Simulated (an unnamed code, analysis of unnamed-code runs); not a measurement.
# Cl_N (0) in a 54-atom cell of GaN (F-43m), part 2 of 2

Aim: the structure, spin and electronic states of Cl_N in GaN (F-43m) with charge 0. The model is a cell of 54 host atoms with 1 N taken out and 1 Cl put in.

unnamed code; plane-wave PAW DFT, PBE; relaxation and single points of a defect supercell.

So far: The starting structure; Relaxation, PBE.

### Step 3. Single point on the relaxed structure

Level of this step: plane-wave PAW DFT, PBE; single point of a neutral defect supercell on the structure relaxed with PBE; PAW set soft_1 (unnamed code).

The relaxed structure is kept and the sampling changed to a 2×2×2 shifted mesh. This run also reports how far each state near the gap is spread.

The sampling is now a 2×2×2 shifted mesh.

File q0.point/input.yaml:

```yaml
crystal:
  checkpoint: "../q0.relax_smeared.run"
  host: checkpoint
basis:
  ecutwfc: 420
  xc_grid: 2
hamiltonian:
  xc: pbe
  pseudopotentials: { kind: paw, paw: { folder: soft_1 } }
kpoints:
  mp_grid: { grid: [2, 2, 2], shift: [0.5, 0.5, 0.5] }
scf:
  occupations: { method: fermi_dirac, width: 0.01 }
  max_iter: 80
output:
  forces: true
  eigenvalues: true
  charged_corrections:
    epsilon: 6.0
    static_epsilon: 10.56
    defect_position: [0.416667, 0.416667, 0.416667]
  eigenstates: { localisation: true }
  populations: true
  band_densities: [{ bands: [v1, v1] }, { bands: [c1, c1] }]
  write_density: true
  write_potential: true
  volumetric_format: npy
checkpoint:
  read: "../q0.relax_smeared.run"
  write: "../q0.point.run"
  compress: false
  write_wavefunctions: false
  write_every: 100000
```

The run is started by

```sh
$ dft run input.yaml --threads 4 --pin off --max-ram 11304MiB --backend cpu --events-out ev --progress --plain --runs-dir out
```

Numbers of over 12 decimals in the logs are rounded to 6 here.

The log of the run:

```text
[...]
Warning: at least one further symmetry operation maps every atom of the structure, as the run holds it, onto an atom to within 2.48e-5 (fractional), and is not used: no operation is sought that the atoms, as the run holds them, miss by more than 2.00e-5, [...]
crystal.checkpoint: the structure is that of <dir>, a `relax` run, at its step 6: its result, under pbe at a charge of 0 e; 54 atoms read, 0 with a starting moment; crystal.structure_sha256 for this input is
[...]
Crystal: 54 atoms, lattice volume = 635.339 Å³
Basis set: ecut = 420 eV, 12387 PW (Γ), exchange–correlation on 144×144×144 points (8 copies of the dense FFT grid, shifted against one another)
Bands: 298, of which v1, the nominal top of the filled ones, is band 244 counted from 1 (243 counted from 0)
Symmetry: 1 space group operations
[...]
k-points: 4 of 8 (time reversal used)
[...]
SCF iter   9: F=-113224.489512 eV  HF=-113224.489512 eV  |F-HF|=5.57e-9  |Δ(HF+E_count)|=   9.20e-8  Δρ=1.76e-6  dr2=1.92e-8  ethr=2.05e-11  ⟨swp⟩=10.2  Hψ=7586  notcnv=0
SCF 1 converged in 9 iterations: F = -113224.489512 eV  dr2 = 1.92e-8
[...]
SCF converged after 9 iterations
Free energy (F): -113224.489512 eV
[...]
Internal energy: -113224.489512 eV  (E = F + TS)
E sigma→0 (E₀):  -113224.489512 eV
Entropy (-TS):   -0.000000 eV (-0.000 meV/atom)
Fermi energy:    12.652362 eV
[...]
--- Forces (eV/Å), atoms counted from 1 ---
  atom   1  Ga     0.06052043     0.06065966     0.06033903
  atom   2  N     -0.11315300    -0.11330101    -0.11409171
  [... 7 atoms left out ...]
  atom  10  N      0.26754462     0.02858405     0.02896552
  [... 1 atom left out ...]
  atom  12  N     -0.02626659    -0.22348735     0.02450593
  [... 3 atoms left out ...]
  atom  16  N     -0.02619299     0.02379828    -0.22350711
  [... 7 atoms left out ...]
  atom  24  N     -0.22234005    -0.02600974     0.02435404
  [... 2 atoms left out ...]
  atom  27  Ga    -0.13535650    -0.13507381    -0.13514655
  atom  28  Cl    -0.00503430    -0.00538981    -0.00306152
  atom  29  Ga     0.11122186     0.11146931    -0.13009799
  atom  30  N     -0.01264437    -0.01254379     0.20762786
  [... 2 atoms left out ...]
  atom  33  Ga     0.11053838    -0.12884527     0.11047210
  [... 11 atoms left out ...]
  atom  45  Ga    -0.12894328     0.11087506     0.11048533
  [... 9 atoms left out ...]
  max |Σ_I F_I| component: 3.34e-6 eV/Å
--- Band table (eV) ---
[...]
[... further k-points left out ...]
--- Löwdin populations: 54 sites ---
  site symbol       q [e]
     0     Ga     12.2395
     1      N      5.7552
  [... 7 atoms left out ...]
     9      N      5.7577
  [... 1 atom left out ...]
    11      N      5.7575
  [... 3 atoms left out ...]
    15      N      5.7575
  [... 7 atoms left out ...]
    23      N      5.7575
  [... 2 atoms left out ...]
    26     Ga     12.2818
    27     Cl      6.9002
    28     Ga     12.2805
    29      N      5.7568
  [... 2 atoms left out ...]
    32     Ga     12.2805
  [... 11 atoms left out ...]
    44     Ga     12.2805
  [... 9 atoms left out ...]
  spilling = 0.001560 (of n_electrons = 488.000000)
--- Band densities, each state counted as filled ---
  window                                       electrons  max residual (eV)  cut levels
  bands: [v1, v1]                               2.000000             1.4e-9           0
  bands: [c1, c1]                               2.000000             1.2e-4           0
```

Wall time 68 s (4 threads of Arm Neoverse V1, shared host); peak memory 3.6 GiB; 4.4 min of CPU time.

In the SCF lines HF is the Harris–Foulkes energy and dr2 the Hartree energy of the density residual, in eV; the loop may stop once dr2 is under the threshold and the program's other checks hold. Hψ counts applications of the Hamiltonian.

Under PBE at a 2×2×2 shifted mesh the largest force component on this structure is 0.27 eV/Å, so it isn't at rest in these settings.

States next to the filling edge at the first k-point, on the run's own zero (eigenstates.tsv). The participation number counts the atoms that a state is spread over, of 54; bands count from 0.

```tsv
spin	band	energy (eV)	occupation	participation	largest share on	share
both	238	8.686	2.00	31.8	N12	0.04
both	239	8.879	2.00	35.2	N2	0.04
both	240	8.879	2.00	35.2	N2	0.04
both	241	9.315	2.00	30.7	N20	0.05
both	242	9.315	2.00	30.7	N8	0.05
both	243	11.574	2.00	52.2	N2	0.03
both	244	12.977	0.00	38.0	Ga27	0.08
both	245	13.223	0.00	31.4	Ga33	0.08
both	246	13.223	0.00	31.4	Ga29	0.10
both	247	13.236	0.00	45.6	Ga27	0.05
both	248	13.601	0.00	38.4	Ga27	0.07
```

Under PBE at the first k-point of a 2×2×2 shifted mesh, the highest filled state is spread over 52 of 54 atoms, and the lowest empty one, 1.40 eV above it, is spread over 38 of 54 atoms.

Löwdin populations of the atoms near the centre, and their excess over far atoms of the same element, which can also hold differences between inequivalent host sites (the log counts sites from 0):

```tsv
atom	distance from the centre (Å)	electrons	excess
Cl28	0.00	6.900	-
Ga29	2.37	12.281	0.034
Ga33	2.37	12.280	0.034
Ga27	2.38	12.282	0.035
Ga45	2.38	12.280	0.034
N12	3.24	5.758	0.002
N16	3.24	5.757	0.002
N10	3.24	5.758	0.002
```

Smooth density of the highest filled band in the ac plane at fractional y = 0.417, through the centre, with atoms of N and Cl within 0.45 Å of it.

Ten even steps from '0' (0.000 Å⁻³) to '9' (0.052 Å⁻³), each cell a mean:
```
000000000000000011100000000
000000000000000000000000000
000000000000000000000000000
000000000000000000000000000
144100000253000000243100000
148610000287300000267410000
014620000035310000026720000
001110000001100010001310001
100000000000000011100000001
100000000000000001100000001
000000000000000000000000000
000000000000000000000000000
022100000000000000122000000
136410000000000000146300000
028820000000000000037720000
002310000000000000001310000
000000000000000000000000000
000000000000000000000000000
000000000000000000000000000
010000000000000000000000000
265100000253100000144100000
179610000288300000149710000
026830000034310000013520000
001210000001100011000110000
```
Columns run along a (9.6 Å), rows up along c (9.6 Å). Atoms in or near the plane, at fractional coordinates: N at (0.08, 0.08), N at (0.08, 0.42), N at (0.08, 0.75), N at (0.42, 0.08), Cl at (0.42, 0.42), N at (0.42, 0.75), N at (0.75, 0.08), N at (0.75, 0.42), N at (0.75, 0.75).

Smooth density of the lowest empty band in the ac plane at fractional y = 0.417, through the centre, with atoms of N and Cl within 0.45 Å of it.

Values in units of 1e-2 Å⁻³, 13 rows by 16 columns, each cell a mean:
```
0.2 0.2 0.1 0.3 0.3 0.2 0.1 0.1 0.2 0.4 0.3 0.2 0.1 0.1 0.1 0.2
0.2 0.1 0.2 0.4 0.2 0.2 0.2 0.1 0.1 0.2 0.2 0.1 0.1 0.1 0.1 0.1
0.7 1.8 0.3 0.3 0.2 0.8 2.7 0.6 0.1 0.1 0.1 0.3 1.1 0.2 0.1 0.1
0.3 0.9 0.6 0.1 0.2 0.2 1.1 0.6 0.2 0.2 0.1 0.4 0.7 0.3 0.1 0.2
0.3 0.1 0.1 0.2 0.3 0.3 0.2 0.1 0.2 0.5 0.3 0.1 0.1 0.1 0.2 0.3
0.3 0.2 0.1 0.1 0.2 0.2 0.2 0.1 0.1 0.3 0.4 0.3 0.1 0.1 0.2 0.3
0.6 0.3 0.1 0.1 0.1 0.4 0.5 0.2 0.1 0.1 0.1 0.3 0.3 0.1 0.1 0.1
0.9 2.2 0.8 0.2 0.1 0.3 0.8 0.7 0.1 0.2 0.2 0.6 2.9 0.8 0.1 0.1
0.2 0.6 0.5 0.1 0.3 0.2 0.3 0.5 0.2 0.3 0.3 0.2 0.9 0.6 0.2 0.2
0.2 0.1 0.2 0.4 0.3 0.3 0.2 0.1 0.1 0.2 0.3 0.2 0.2 0.3 0.3 0.3
0.2 0.2 0.2 0.4 0.3 0.2 0.3 0.1 0.1 0.1 0.1 0.2 0.2 0.3 0.3 0.2
1.0 1.4 0.3 0.1 0.1 0.6 2.2 0.6 0.1 0.1 0.1 0.6 1.9 0.3 0.1 0.1
0.6 1.6 0.4 0.2 0.2 0.2 0.9 1.0 0.3 0.4 0.3 0.3 0.9 0.6 0.2 0.2
```
Columns run along a (9.6 Å), rows up along c (9.6 Å). Atoms in or near the plane, at fractional coordinates: N at (0.08, 0.08), N at (0.08, 0.42), N at (0.08, 0.75), N at (0.42, 0.08), Cl at (0.42, 0.42), N at (0.42, 0.75), N at (0.75, 0.08), N at (0.75, 0.42), N at (0.75, 0.75).

Valence density in the ac plane at fractional y = 0.417, through the centre, with atoms of N and Cl within 0.45 Å of it. It is the smooth field of the valence electrons, not physical close to the nuclei.

Ten even steps from '_' (0.1 e/Å³) to '@' (3.4 e/Å³), each cell a mean:
```
::..__....__..::--::........____..--::..__....__..::--
::..____________..::..____________......____________..
....______________....______________....______________
::::..__________..::::..__________..::::..__________..
==##**::________..--##**--________..--****::________..
--%%@@##::..____..--%%@@##--______..--%%@@##::______..
::++%%%%==........::++%%%%==..____..::++%%%%==..____..
....--==::............--==--....::::..::--==--....::::
::..__..________..________..____..--::..__....__..::--
....______________________________......____________..
....______________....______________....______________
::::..__________..::--::..__________::::..__________..
==##**::________..======--..______..--****--________..
--%%@@##::______..--==::==--..______--%%@@%%::______..
::++%%%%==..______::==--====::______..++%%%%==....__..
..::--==--....______::--==--::______....--==--....::::
::................____........____............__..::--
::..__________......________________....____________..
....____________....________________....______________
::::..__________..::::..____________..::..____________
--##**::________..--**++::________..--****::________..
--%%@@##::______..--%%@@##::______..--%%@@##::______..
::++%%%%==..____..::++@@@@==..____..::++@@@@==..____..
....--==--....::::..::--==--......::....--==--....::::
```
Columns run along a (9.6 Å), rows up along c (9.6 Å). Atoms in or near the plane, at fractional coordinates: N at (0.08, 0.08), N at (0.08, 0.42), N at (0.08, 0.75), N at (0.42, 0.08), Cl at (0.42, 0.42), N at (0.42, 0.75), N at (0.75, 0.08), N at (0.75, 0.42), N at (0.75, 0.75).

From the caveats of place-levels on the PBE run of this state at a 2×2×2 shifted mesh, each cut to its opening words:

- charge 0: its alignment with the host at atomic sites is doubtful: the mean over the far sites moves by -0.1176 eV from their farther parts to their nearer, more than [...]

### Step 4. What came out

| Property | Result |
| --- | --- |
| charge | 0 |
| total moment | none, the run has no spin polarisation |
| energy gained in the first finished relaxation of this state as set up | 8.84 eV, from the randomly displaced start |
| largest displacement from the ideal sites | 0.41 Å |
| neighbours of Cl28 | Ga 2.38, Ga 2.38, Ga 2.38, Ga 2.38, N 3.24, N 3.24, N 3.24, N 3.24, N 3.24, N 3.24, N 3.24, N 3.24, N 3.24, N 3.24 Å |
| move of Cl28 off its site | 0.00 Å |
| highest filled state at the first k-point | spread over 52 of 54 atoms |
| lowest empty state at the first k-point | 1.40 eV above it, spread over 38 of 54 atoms |

At charge 0 the cell relaxes by 8.84 eV from its start (a figure that depends in part on that start) in its first finished relaxation; after the last one (PBE) atoms stand up to 0.41 Å from the ideal sites; at the first k-point the highest filled state is spread over 52 of 54 atoms and the lowest empty one lies 1.40 eV above it. place-levels (PBE) holds charge 0 at 0 μB, and puts (0/−1) at 1.55 eV (with band filling) above the valence top, with a gap of 1.54 eV. The energy fell by 8.844 eV from the randomly displaced start; against the sites as typed, Ga45 ends farthest off, by 0.41 Å, once the mean shift is taken out. Limits: PBE makes the gap too small and tends to spread out bound carriers; force components of up to 0.27 eV/Å remain in a run at the final settings.

[Logs are printed without paths, hosts, clocks, repeated set-up lines and the standing remarks that a program may print on its own settings, such as how far it seeks lower states.]

[Hosts, paths, dates, database ids (printed as entryN), source tags and the programs' standing remarks are cut or masked in the printed files.]

[A defect's name tells the site on which it was built; relaxed atoms can leave that site.]

[For some hosts the program warned that the k-mesh of the response run may be too coarse for force constants and the static dielectric constant; such warnings are not shown here.]
